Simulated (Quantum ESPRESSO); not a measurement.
# Collinear magnetic orders of Mn3SbN with Quantum ESPRESSO, part 2 of 3

Aim: find out which collinear order of Mn3SbN costs least.

Quantum ESPRESSO 7.5; PBE; plane waves with GBRV 1.5 PBE potentials, no spin-orbit coupling.

So far, absolute magnetization (μB): step 2 (run 1 (ferro +++)) 5.08.

## Step 3: Start 2: ferri ++−

The input, pw.in:

```
&CONTROL
  calculation = 'scf'
  prefix = 'pwscf'
  outdir = './tmp'
  pseudo_dir = './pseudo'
  disk_io = 'nowf'
/
&SYSTEM
  ibrav = 0
  nat = 5
  ntyp = 4
  ecutwfc = 40
  ecutrho = 280
  nbnd = 44
  occupations = 'smearing'
  smearing = 'fd'
  degauss = 0.00734986
  nspin = 2
  starting_magnetization(1) = 0.2333
  starting_magnetization(2) = -0.2333
  starting_magnetization(3) = 0
  starting_magnetization(4) = 0
/
&ELECTRONS
  conv_thr = 1d-08
  electron_maxstep = 150
  mixing_beta = 0.3
/
ATOMIC_SPECIES
Mn1    54.9380 mn_pbe_v1.5.uspp.F.UPF
Mn2    54.9380 mn_pbe_v1.5.uspp.F.UPF
Sb    121.7600 sb_pbe_v1.4.uspp.F.UPF
N      14.0070 n_pbe_v1.2.uspp.F.UPF
CELL_PARAMETERS angstrom
   3.9127120000    0.0000000000    0.0000000000
   0.0000000000    3.9127120000    0.0000000000
   0.0000000000    0.0000000000    3.9127120000
ATOMIC_POSITIONS crystal
Mn1     0.0000000000    0.5000000000    0.0000000000
Mn1     0.5000000000    0.0000000000    0.0000000000
Mn2     0.0000000000    0.0000000000    0.5000000000
Sb      0.5000000000    0.5000000000    0.5000000000
N       0.0000000000    0.0000000000    0.0000000000
K_POINTS automatic
8 8 8 0 0 0
```

The run is started by

```sh
OMP_NUM_THREADS=1 mpirun -n 2 pw.x -nk 2 -in pw.in > pw.out
```

The program printed:

```text
[banner, memory and clock lines left out]
Program PWSCF v.7.5 starts

     Message from routine setup:
     using ibrav=0 with symmetry is DISCOURAGED, use correct ibrav instead

     bravais-lattice index     =            0
     lattice parameter (alat)  =       7.3940  a.u.
     unit-cell volume          =     404.2316 (a.u.)^3
     number of atoms/cell      =            5
     number of atomic types    =            4
     number of electrons       =        65.00
     number of Kohn-Sham states=           44
     kinetic-energy cutoff     =      40.0000  Ry
     charge density cutoff     =     280.0000  Ry
     scf convergence threshold =      1.0E-08
     mixing beta               =       0.3000
     number of iterations used =            8  plain     mixing
     Exchange-correlation= SLA  PW   PBE  PBE
                           (   1   4   3   4   0   0   0)

     celldm(1)=   7.393954  celldm(2)=   0.000000  celldm(3)=   0.000000
     celldm(4)=   0.000000  celldm(5)=   0.000000  celldm(6)=   0.000000

     crystal axes: (cart. coord. in units of alat)
               a(1) = (   1.000000   0.000000   0.000000 )
               a(2) = (   0.000000   1.000000   0.000000 )
               a(3) = (   0.000000   0.000000   1.000000 )

     reciprocal axes: (cart. coord. in units 2 pi/alat)
               b(1) = (  1.000000  0.000000  0.000000 )
               b(2) = (  0.000000  1.000000  0.000000 )
               b(3) = (  0.000000  0.000000  1.000000 )

     PseudoPot. # 1 for Mn read from file:
     mn_pbe_v1.5.uspp.F.UPF
     Pseudo is Ultrasoft + core correction, Zval = 15.0

     PseudoPot. # 2 for Mn read from file:
     mn_pbe_v1.5.uspp.F.UPF
     Pseudo is Ultrasoft + core correction, Zval = 15.0

     PseudoPot. # 3 for Sb read from file:
     sb_pbe_v1.4.uspp.F.UPF
     Pseudo is Ultrasoft + core correction, Zval = 15.0

     PseudoPot. # 4 for N  read from file:
     n_pbe_v1.2.uspp.F.UPF
     Pseudo is Ultrasoft + core correction, Zval =  5.0

     atomic species   valence    mass     pseudopotential
     Mn1              15.00    54.93800     Mn( 1.00)
     Mn2              15.00    54.93800     Mn( 1.00)
     Sb               15.00   121.76000     Sb( 1.00)
     N                 5.00    14.00700     N ( 1.00)

     Starting magnetic structure
     atomic species   magnetization
     Mn1             0.233
     Mn2            -0.233
     Sb              0.000
     N               0.000

     16 Sym. Ops., with inversion, found

   Cartesian axes

     site n.     atom                  positions (alat units)
         1        Mn1    tau(   1) = (   0.0000000   0.5000000   0.0000000  )
         2        Mn1    tau(   2) = (   0.5000000   0.0000000   0.0000000  )
         3        Mn2    tau(   3) = (   0.0000000   0.0000000   0.5000000  )
         4        Sb     tau(   4) = (   0.5000000   0.5000000   0.5000000  )
         5        N      tau(   5) = (   0.0000000   0.0000000   0.0000000  )

     number of k points=    75  Fermi-Dirac smearing, width (Ry)=  0.0073
                       cart. coord. in units 2pi/alat
        k(    1) = (   0.0000000   0.0000000   0.0000000), wk =   0.0019531
        k(    2) = (   0.0000000   0.0000000   0.1250000), wk =   0.0039062
        k(    3) = (   0.0000000   0.0000000   0.2500000), wk =   0.0039062
        k(    4) = (   0.0000000   0.0000000   0.3750000), wk =   0.0039062
        k(    5) = (   0.0000000   0.0000000  -0.5000000), wk =   0.0019531
        [... 70 further k-points ...]

     Dense  grid:    31919 G-vectors     FFT dimensions: (  40,  40,  40)

     Smooth grid:    13805 G-vectors     FFT dimensions: (  30,  30,  30)

     Check: negative core charge=   -0.000051
     Generating pointlists ...
     new r_m :   0.2063 (alat units)  1.5250 (a.u.) for type    1
     new r_m :   0.2063 (alat units)  1.5250 (a.u.) for type    2
     new r_m :   0.2917 (alat units)  2.1567 (a.u.) for type    3
     new r_m :   0.2063 (alat units)  1.5250 (a.u.) for type    4

     Initial potential from superposition of free atoms

     starting charge      62.4997, renormalised to      65.0000
     Starting wfcs are   52 randomized atomic wfcs

     Self-consistent Calculation

     iteration #  1     ecut=    40.00 Ry     beta= 0.30
     Davidson diagonalization with overlap
     ethr =  1.00E-02,  avg # of iterations =  2.7

     total energy              =    -837.35123010 Ry
     estimated scf accuracy    <       6.38024174 Ry

     total magnetization       =     1.91 Bohr mag/cell
     absolute magnetization    =     6.74 Bohr mag/cell

     iteration #  2     ecut=    40.00 Ry     beta= 0.30
     Davidson diagonalization with overlap
     ethr =  9.82E-03,  avg # of iterations =  2.1

     total energy              =    -838.57663875 Ry
     estimated scf accuracy    <       1.19841898 Ry

     total magnetization       =     2.69 Bohr mag/cell
     absolute magnetization    =     7.98 Bohr mag/cell

     [... further iterations left out ...]

     iteration # 15     ecut=    40.00 Ry     beta= 0.30
     Davidson diagonalization with overlap
     ethr =  7.00E-11,  avg # of iterations =  2.6

     total energy              =    -838.76246154 Ry
     estimated scf accuracy    <       0.00000002 Ry

     total magnetization       =     2.24 Bohr mag/cell
     absolute magnetization    =     7.62 Bohr mag/cell

     iteration # 16     ecut=    40.00 Ry     beta= 0.30
     Davidson diagonalization with overlap
     ethr =  3.18E-11,  avg # of iterations =  1.9

     Magnetic moment per site  (integrated on atomic sphere of radius R)
     atom   1 (R=0.206)  charge= 12.0876  magn=  2.0747
     atom   2 (R=0.206)  charge= 12.0876  magn=  2.0747
     atom   3 (R=0.206)  charge= 12.0834  magn= -2.1304
     atom   4 (R=0.292)  charge= 12.5218  magn= -0.0225
     atom   5 (R=0.206)  charge=  4.3286  magn= -0.0260

     End of self-consistent calculation

     Number of k-points >= 100: set verbosity='high' to print the bands.

     the Fermi energy is    18.4113 ev

!    total energy              =    -838.76246156 Ry
     estimated scf accuracy    <          3.2E-09 Ry
     smearing contrib. (-TS)   =      -0.00837628 Ry
     internal energy E=F+TS    =    -838.75408527 Ry

     The total energy is F=E-TS. E is the sum of the following terms:
     one-electron contribution =    -324.59329577 Ry
     hartree contribution      =     205.38669754 Ry
     xc contribution           =    -129.77262685 Ry
     ewald contribution        =    -589.77486019 Ry

     total magnetization       =     2.24 Bohr mag/cell
     absolute magnetization    =     7.62 Bohr mag/cell

     convergence has been achieved in  16 iterations
```

It took 1.9 min on 2 MPI ranks of Arm Neoverse V2, shared host; peak memory 0.42 GiB.

Spin moment in the atom's sphere by atom:

```csv
atom,spin moment in the atom's sphere (μB)
Mn1,2.07
Mn2,2.07
Mn3,-2.13
Sb4,-0.02
N5,-0.03
```

This step gave:

* smearing term TS: 0.1140 eV
* magnetization: 2.242 μB
* absolute magnetization: 7.625 μB
* final state: ferrimagnetic

Spin density in the ac plane at fractional y = 0.000, with atoms of Mn and N within 0.2 Å of it.

Ten even steps from '0' (-3.6 e/Å³) to '9' (3.5 e/Å³), each cell a mean:
```
55555689755555
55555566655555
55555555555555
44555555555544
44445555555444
22445555554432
01344555554430
12444555554431
34445555555444
44455555555544
55555555555555
55555556555555
55555678755555
54455689755544
```
Columns run along a (3.9 Å), rows up along c (3.9 Å). Atoms in or near the plane, at fractional coordinates: Mn at (0.50, 0.00), Mn at (0.00, 0.50), N at (0.00, 0.00).

Valence density in the ac plane at fractional y = 0.000, with atoms of Mn and N within 0.2 Å of it. It is the smooth field of the valence electrons, not physical close to the nuclei.

Ten even steps from '0' (0 e/Å³) to '9' (17 e/Å³), each cell a mean:
```
11000389710011
10000134200001
00000000000000
00000000000000
21000000000001
96100000000027
69200000000049
97100000000038
42000000000013
00000000000000
00000000000000
00000012100000
11000279610001
11000496820011
```
Columns run along a (3.9 Å), rows up along c (3.9 Å). Atoms in or near the plane, at fractional coordinates: Mn at (0.50, 0.00), Mn at (0.00, 0.50), N at (0.00, 0.00).

## Step 4: Start 3: no spin polarisation

The input, pw.in:

```
&CONTROL
  calculation = 'scf'
  prefix = 'pwscf'
  outdir = './tmp'
  pseudo_dir = './pseudo'
  disk_io = 'nowf'
/
&SYSTEM
  ibrav = 0
  nat = 5
  ntyp = 3
  ecutwfc = 40
  ecutrho = 280
  nbnd = 43
  occupations = 'smearing'
  smearing = 'fd'
  degauss = 0.00734986
/
&ELECTRONS
  conv_thr = 1d-08
  electron_maxstep = 150
  mixing_beta = 0.3
/
ATOMIC_SPECIES
Mn     54.9380 mn_pbe_v1.5.uspp.F.UPF
Sb    121.7600 sb_pbe_v1.4.uspp.F.UPF
N      14.0070 n_pbe_v1.2.uspp.F.UPF
CELL_PARAMETERS angstrom
   3.9127120000    0.0000000000    0.0000000000
   0.0000000000    3.9127120000    0.0000000000
   0.0000000000    0.0000000000    3.9127120000
ATOMIC_POSITIONS crystal
Mn      0.0000000000    0.5000000000    0.0000000000
Mn      0.5000000000    0.0000000000    0.0000000000
Mn      0.0000000000    0.0000000000    0.5000000000
Sb      0.5000000000    0.5000000000    0.5000000000
N       0.0000000000    0.0000000000    0.0000000000
K_POINTS automatic
8 8 8 0 0 0
```

The program printed:

```text
     [... lines left out ...]
Program PWSCF v.7.5 starts
     [... lines left out ...]
     number of atoms/cell      =            5
     [... lines left out ...]
     number of electrons       =        65.00
     number of Kohn-Sham states=           43
     kinetic-energy cutoff     =      40.0000  Ry
     charge density cutoff     =     280.0000  Ry
     scf convergence threshold =      1.0E-08
     [... lines left out ...]
     48 Sym. Ops., with inversion, found
     [... lines left out ...]
     number of k points=    35  Fermi-Dirac smearing, width (Ry)=  0.0073
     [... lines left out ...]
     iteration # 12     ecut=    40.00 Ry     beta= 0.30
     [... lines left out ...]
     the Fermi energy is    18.1763 ev
!    total energy              =    -838.72647962 Ry
     estimated scf accuracy    <          1.3E-09 Ry
     smearing contrib. (-TS)   =      -0.01540253 Ry
     [... lines left out ...]
     convergence has been achieved in  12 iterations
```

The job ended after 24 s (2 MPI ranks; peak memory 0.19 GiB; 48 s of CPU time).

Read from the output:

| Quantity | Value |
| --- | --- |
| smearing term TS | 0.2096 eV |
| final state | non-magnetic (no spin polarisation) |

## Step 5: Energies of the orders

An order is kept where moments of 0.15 μB or more survive with the typed signs; meshes match where a doubled cell samples the same k points as the first cell.

Ferrimagnetic means that a moment over 0.15 μB on a transition or rare-earth metal, induced ones included, opposes the net moment. Orders:

```csv
start,final state,typed order kept,energy over the lowest (meV a seeded atom),largest site moment (μB),net moment (μB a cell of the first run),mesh matched,CPU time (s)
ferro +++,ferromagnetic,yes,124.7,1.41,4.562,yes,124
ferri ++-,ferrimagnetic,yes,0,2.13,2.242,yes,233.2
no spin polarisation,non-magnetic,-,163.2,0,0,yes,48.32
```

## Step 6: The lowest state again, with its states saved

The input, pw.in:

```
&CONTROL
  calculation = 'scf'
  prefix = 'pwscf'
  outdir = './tmp'
  pseudo_dir = './pseudo'
  disk_io = 'low'
/
&SYSTEM
  ibrav = 0
  celldm(1) = 8
  nat = 5
  ntyp = 4
  ecutwfc = 40
  ecutrho = 280
  nbnd = 48
  occupations = 'smearing'
  smearing = 'fd'
  degauss = 0.00734986
  nspin = 2
  starting_magnetization(1) = 0.2333
  starting_magnetization(2) = -0.2333
  starting_magnetization(3) = 0
  starting_magnetization(4) = 0
/
&ELECTRONS
  conv_thr = 1d-08
  electron_maxstep = 150
  mixing_beta = 0.3
/
ATOMIC_SPECIES
Mn1    54.9380 mn_pbe_v1.5.uspp.F.UPF
Mn2    54.9380 mn_pbe_v1.5.uspp.F.UPF
Sb    121.7600 sb_pbe_v1.4.uspp.F.UPF
N      14.0070 n_pbe_v1.2.uspp.F.UPF
CELL_PARAMETERS alat
   0.9242442605671    0.0000000000000    0.0000000000000
   0.0000000000000    0.9242442605671    0.0000000000000
   0.0000000000000    0.0000000000000    0.9242442605671
ATOMIC_POSITIONS crystal
Mn1     0.0000000000    0.5000000000    0.0000000000
Mn1     0.5000000000    0.0000000000    0.0000000000
Mn2     0.0000000000    0.0000000000    0.5000000000
Sb      0.5000000000    0.5000000000    0.5000000000
N       0.0000000000    0.0000000000    0.0000000000
K_POINTS automatic
8 8 8 0 0 0
```

The program printed:

```text
     [... lines left out ...]
Program PWSCF v.7.5 starts
     [... lines left out ...]
     number of atoms/cell      =            5
     [... lines left out ...]
     number of electrons       =        65.00
     number of Kohn-Sham states=           48
     kinetic-energy cutoff     =      40.0000  Ry
     charge density cutoff     =     280.0000  Ry
     scf convergence threshold =      1.0E-08
     [... lines left out ...]
     16 Sym. Ops., with inversion, found
     [... lines left out ...]
     number of k points=    75  Fermi-Dirac smearing, width (Ry)=  0.0073
     [... lines left out ...]
     iteration # 15     ecut=    40.00 Ry     beta= 0.30
     [... lines left out ...]
     Magnetic moment per site  (integrated on atomic sphere of radius R)
     atom   1 (R=0.191)  charge= 12.0877  magn=  2.0746
     atom   2 (R=0.191)  charge= 12.0877  magn=  2.0746
     atom   3 (R=0.191)  charge= 12.0834  magn= -2.1305
     atom   4 (R=0.270)  charge= 12.5219  magn= -0.0225
     atom   5 (R=0.191)  charge=  4.3286  magn= -0.0260
     [... lines left out ...]
     the Fermi energy is    18.4113 ev
!    total energy              =    -838.76246155 Ry
     estimated scf accuracy    <          9.4E-09 Ry
     smearing contrib. (-TS)   =      -0.00837598 Ry
     [... lines left out ...]
     total magnetization       =     2.24 Bohr mag/cell
     absolute magnetization    =     7.62 Bohr mag/cell
     convergence has been achieved in  15 iterations
```

Run time: 2 min. Hardware: 2 MPI ranks; peak memory 0.42 GiB; 4.1 min of CPU time.

Numbers from this step:

```
smearing term TS       : 0.1140 eV
magnetization          : 2.242 μB
absolute magnetization : 7.625 μB
final state            : ferrimagnetic
largest moment         : 2.131 μB
```

[end of part 2 of 3]

[Logs and program files are shortened in this print: banners, set-up blocks, solver, clock and traceback lines can be left out without a mark of their own.]

[Logs are printed without paths, hosts, clocks, repeated set-up lines and the standing remarks that a program may print on its own settings, such as how far it seeks lower states.]

[Hosts, paths, dates, database ids (printed as entryN), source tags and the programs' standing remarks are cut or masked in the printed files.]

[Where a cell is said to come from a database of computed structures, the database is the Materials Project.]
